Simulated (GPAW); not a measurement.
# Basis-set limit of the G₀W₀ gap of zinc-blende MgS from two screening cutoffs

A G₀W₀ gap creeps upward as the basis grows, and each enlargement costs far more computer time than the last. For zinc-blende MgS, a wide-gap barrier material in epitaxial II–VI structures, it is therefore useful to know whether two runs of modest size already fix the limit that the program finds from three closely spaced cutoffs near a larger one. The position of the valence edge is wanted too, since band offsets depend on it. The first attempt below goes wrong at that edge; the error is left standing until a check exposes it, and is then corrected.

## Why the error falls as $E_c^{-3/2}$

The slowly converging part of the self-energy is the Coulomb hole, the energy an electron gains by pushing others away. In its static form, for a state $\psi$,

$$\langle\Sigma_{\rm CH}\rangle=\tfrac12\int|\psi(\mathbf r)|^2\,[W-v](\mathbf r,\mathbf r)\,d^3r .$$

At large wavenumber $G$ screening is weak, so $W-v\approx v\chi_0 v$ with $v=e^2/(\varepsilon_0G^2)$. The high empty states are taken as free-electron-like, with energy $\hbar^2G^2/2m$ large against all energies of the occupied states. Then $\chi_0\approx-4mn/(\hbar^2G^2)$ for electron density $n$, and

$$W-v\approx-\frac{4mn\,e^4}{\varepsilon_0^2\hbar^2}\,\frac1{G^6}.$$

If the density also varies slowly over a length $1/G_c$, its local value may be used. The terms lost beyond a cutoff $G_c$ add up to

$$\frac12\int_{G>G_c}\frac{d^3G}{(2\pi)^3}\,(W-v)\;\rightarrow\;-\frac{m e^4}{3\pi^2\varepsilon_0^2\hbar^2}\,\frac{1}{G_c^{3}}\int|\psi|^2 n\,d^3r .$$

The static form overestimates this prefactor. The electron itself recoils into a state of energy $\hbar^2G^2/2m$, which doubles the energy denominator and halves the result. The power of $G_c$ is unchanged, and the coefficient will be fitted.

With $E_c=\hbar^2G_c^2/2m$, each band edge obeys

$$\varepsilon(E_c)=\varepsilon_\infty+b_\psi E_c^{-3/2},\qquad b_\psi>0 .$$

Both edges sink as the cutoff rises, and the edge in the denser charge sinks further. The gap follows the same law with $b=b_c-b_v$, the difference of the conduction and valence coefficients. The number of free-electron states below $E_c$ in a volume $V$, counted once for both spins as bands are, is

$$N=\frac{V}{6\pi^2}\left(\frac{2mE_c}{\hbar^2}\right)^{3/2},$$

so the error also goes as $1/N$, provided bands and cutoff rise together.

## Two runs

The crystal structure goes back to an entry of the Materials Project. Both band edges lie at $\Gamma$ on the mesh used.

| quantity | symbol | value | unit | origin |
| --- | --- | --- | --- | --- |
| origin of the cell | $\text{cell}$ | relaxed in the database | – | structure |
| k-point mesh of the calculation | $\mathbf{k}$ | 4×4×4 | – | setting of the run |
| band edges on the mesh: valence top, conduction bottom (fractional k); the true edges may lie off the mesh | $\mathbf{k}_v, \mathbf{k}_c$ | (0, 0, 0), (0, 0, 0) | – | computed [1] |
| Kohn-Sham gap on the mesh | $E_g^{KS}$ | 3.176 | eV | computed [1] |
| bands, run 1 | $N_1$ | 67 | – | setting of the run |
| screening cutoff, run 1 | $E^\chi_1$ | 75.0 | eV | setting of the run |
| quasiparticle gap on the mesh, run 1 | $E_{g,1}$ | 4.786 | eV | computed [1] |
| shift of the valence top, run 1 | $\Delta_{v,1}$ | −0.772 | eV | computed [1] |
| bands, run 2 | $N_2$ | 189 | – | setting of the run |
| screening cutoff, run 2 | $E^\chi_2$ | 150 | eV | setting of the run |
| quasiparticle gap on the mesh, run 2 | $E_{g,2}$ | 4.923 | eV | computed [1] |
| shift of the valence top, run 2 | $\Delta_{v,2}$ | −1.085 | eV | computed [1] |
| screening cutoff, run 3 | $E^\chi_3$ | 250 | eV | setting of the run |

[1] Computed: GPAW 26.7.0, G0W0 on LDA, plane waves, PAW.

The band numbers keep step with the cutoffs: $189/67$ and $2^{3/2}$ are both about 2.8. The variable of the law changes between the runs by

$$\delta x=75.0^{-3/2}-150^{-3/2}=9.953\times10^{-4}\ \mathrm{eV^{-3/2}} .$$

The coefficient and the limit of the gap follow:

$$b=\frac{E_{g,1}-E_{g,2}}{\delta x}=\frac{4.786-4.923}{9.953\times10^{-4}}=-138\ \mathrm{eV^{5/2}},$$

$$E_{g,\infty}=E_{g,2}-b\,(E^\chi_2)^{-3/2}=4.923+138\times150^{-3/2}=4.998\ \mathrm{eV}.$$

For the valence edge,

$$b_v=\frac{\Delta_{v,1}-\Delta_{v,2}}{\delta x}=\frac{-0.772+1.085}{9.953\times10^{-4}}=314\ \mathrm{eV^{5/2}} .$$

The larger cutoff stands far above the energies of the band edges, so the valence shift of that run is taken as converged:

$$\Delta_{v,\infty}=\Delta_{v,2}=-1.085\ \mathrm{eV}\approx-1.08\ \mathrm{eV}.$$

The gap still has to change from its value in run 2 by

$$\delta=E_{g,\infty}-E_{g,2}=4.998-4.923=0.075\ \mathrm{eV}.$$

## The edge that could not stand still

These last two results contradict each other. If the valence edge has stopped moving, the remaining opening of the gap must come from a rising conduction edge. The derivation says that both edges sink.

The fault is the word "converged". A cutoff high above the band edges does not make the error negligible, because the error falls only as the inverse of the basis size. The valence shift changed by 0.313 eV between the runs. For a doubled cutoff the law leaves a fraction $1/(2^{3/2}-1)$, about 0.55, of that change still to come. The valence edge needs the same extrapolation as the gap:

$$\Delta_{v,\infty}=\Delta_{v,2}-b_v\,(E^\chi_2)^{-3/2}=-1.085-314\times150^{-3/2}=-1.26\ \mathrm{eV}.$$

The share of the valence drift that survives in the gap is

$$\left|\frac{b}{b_v}\right|=\frac{138}{314}=0.44 .$$

The conduction edge thus follows the valence edge downward for a little over half the way. This fits the character of the states: the valence top is concentrated in the dense charge around sulfur, while the conduction bottom is more spread out.

| step | symbol | value | unit |
| --- | --- | --- | --- |
| change of the variable between the runs | $\delta x$ | 9.953×10⁻⁴ | eV^(-3/2) |
| coefficient for the gap | $b$ | −138 | eV^(5/2) |
| limit of the gap | $E_{g,\infty}$ | 4.998 | eV |
| coefficient for the valence edge | $b_v$ | 314 | eV^(5/2) |
| limit of the valence shift | $\Delta_{v,\infty}$ | −1.26 | eV |
| predicted change from run 2 | $\delta$ | 0.075 | eV |
| share of the valence edge's drift that is left in the gap | $∣b/b_v∣$ | 0.44 | – |

## Against the program's extrapolation

| quantity | this estimate | held against | unit | estimate less reference |
| --- | --- | --- | --- | --- |
| gap, against the program's extrapolated value | 4.998 | 5.013 (a) | eV | −0.015 |
| change from run 2 | 0.075 | 0.090 (a) | eV | −0.0150 |

(a) Full calculation, as in [1].

The two widely spaced runs reach the program's limit to within 0.015 eV, about 0.3% of the gap. Most of that closeness is already contained in run 2. The sharper test is the remaining change, of which the two-run estimate recovers about five sixths.

The reference is itself an extrapolation with the same law, so the comparison tests whether different cutoff ranges give the same limit. It requires a coefficient about a fifth larger above 150 eV than the one found between the two runs. The full calculation shows this steeper slope already between 150 eV and its own three cutoffs, and almost the same slope among them: the smaller run lies short of the asymptotic range. At 75 eV the free-electron wavelength is roughly 1.4 Å, which is not short compared with the structure of the charge around the ions.

Closely spaced cutoffs give a short base for a long extrapolation, which would magnify any irregularity among them. Here the three gaps follow the law smoothly, so the miss belongs to the two-run estimate. The full calculation also puts the limit of the valence edge well below its position in run 2, and slightly below the corrected estimate; this confirms that the edge was not converged.

## Where the law holds

The law needs a cutoff whose wavenumber is large against those in the occupied states. Below that range there is no single power, and larger runs must replace the fit; tightly bound electrons push the range upward. If only the bands or only the cutoff is raised, the gap settles on a false plateau. At very high cutoffs the limited accuracy of the atomic datasets for high-lying states takes over.

Ordinary temperatures and doping hardly touch the law, because they barely alter the response at large $G$. They do alter the gap itself, through lattice vibrations and through screening by carriers at small $G$. The limit found here belongs to the atomic potentials and the $4\times4\times4$ mesh of these runs; a denser mesh may shift it, and no enlargement of the basis removes the error of G₀W₀ on LDA itself.

Measured cost of this study's runs, whether or not they are used above (GPAW, LDA, MgS, 2 atoms, cutoff 450 eV), all on 4 MPI ranks of Arm Neoverse V2, shared host:

| run | k-mesh | bands | screening cutoff | frequencies | wall time |
| --- | --- | --- | --- | --- | --- |
| SCF | 8×8×8 | – | – | – | 3.4 s |
| states at fixed density | 4×4×4 | 418 | – | – | 4.8 s |
| G0W0 | 4×4×4 | 67 | 75 eV | plasmon pole | 6.7 s |
| G0W0 | 4×4×4 | 189 | 150 eV | plasmon pole | 23 s |
| G0W0 | 4×4×4 | – | 250 eV | plasmon pole | 4.6 min |

Each time is that of one step. Some steps read the files of earlier runs, which need not all be listed here.
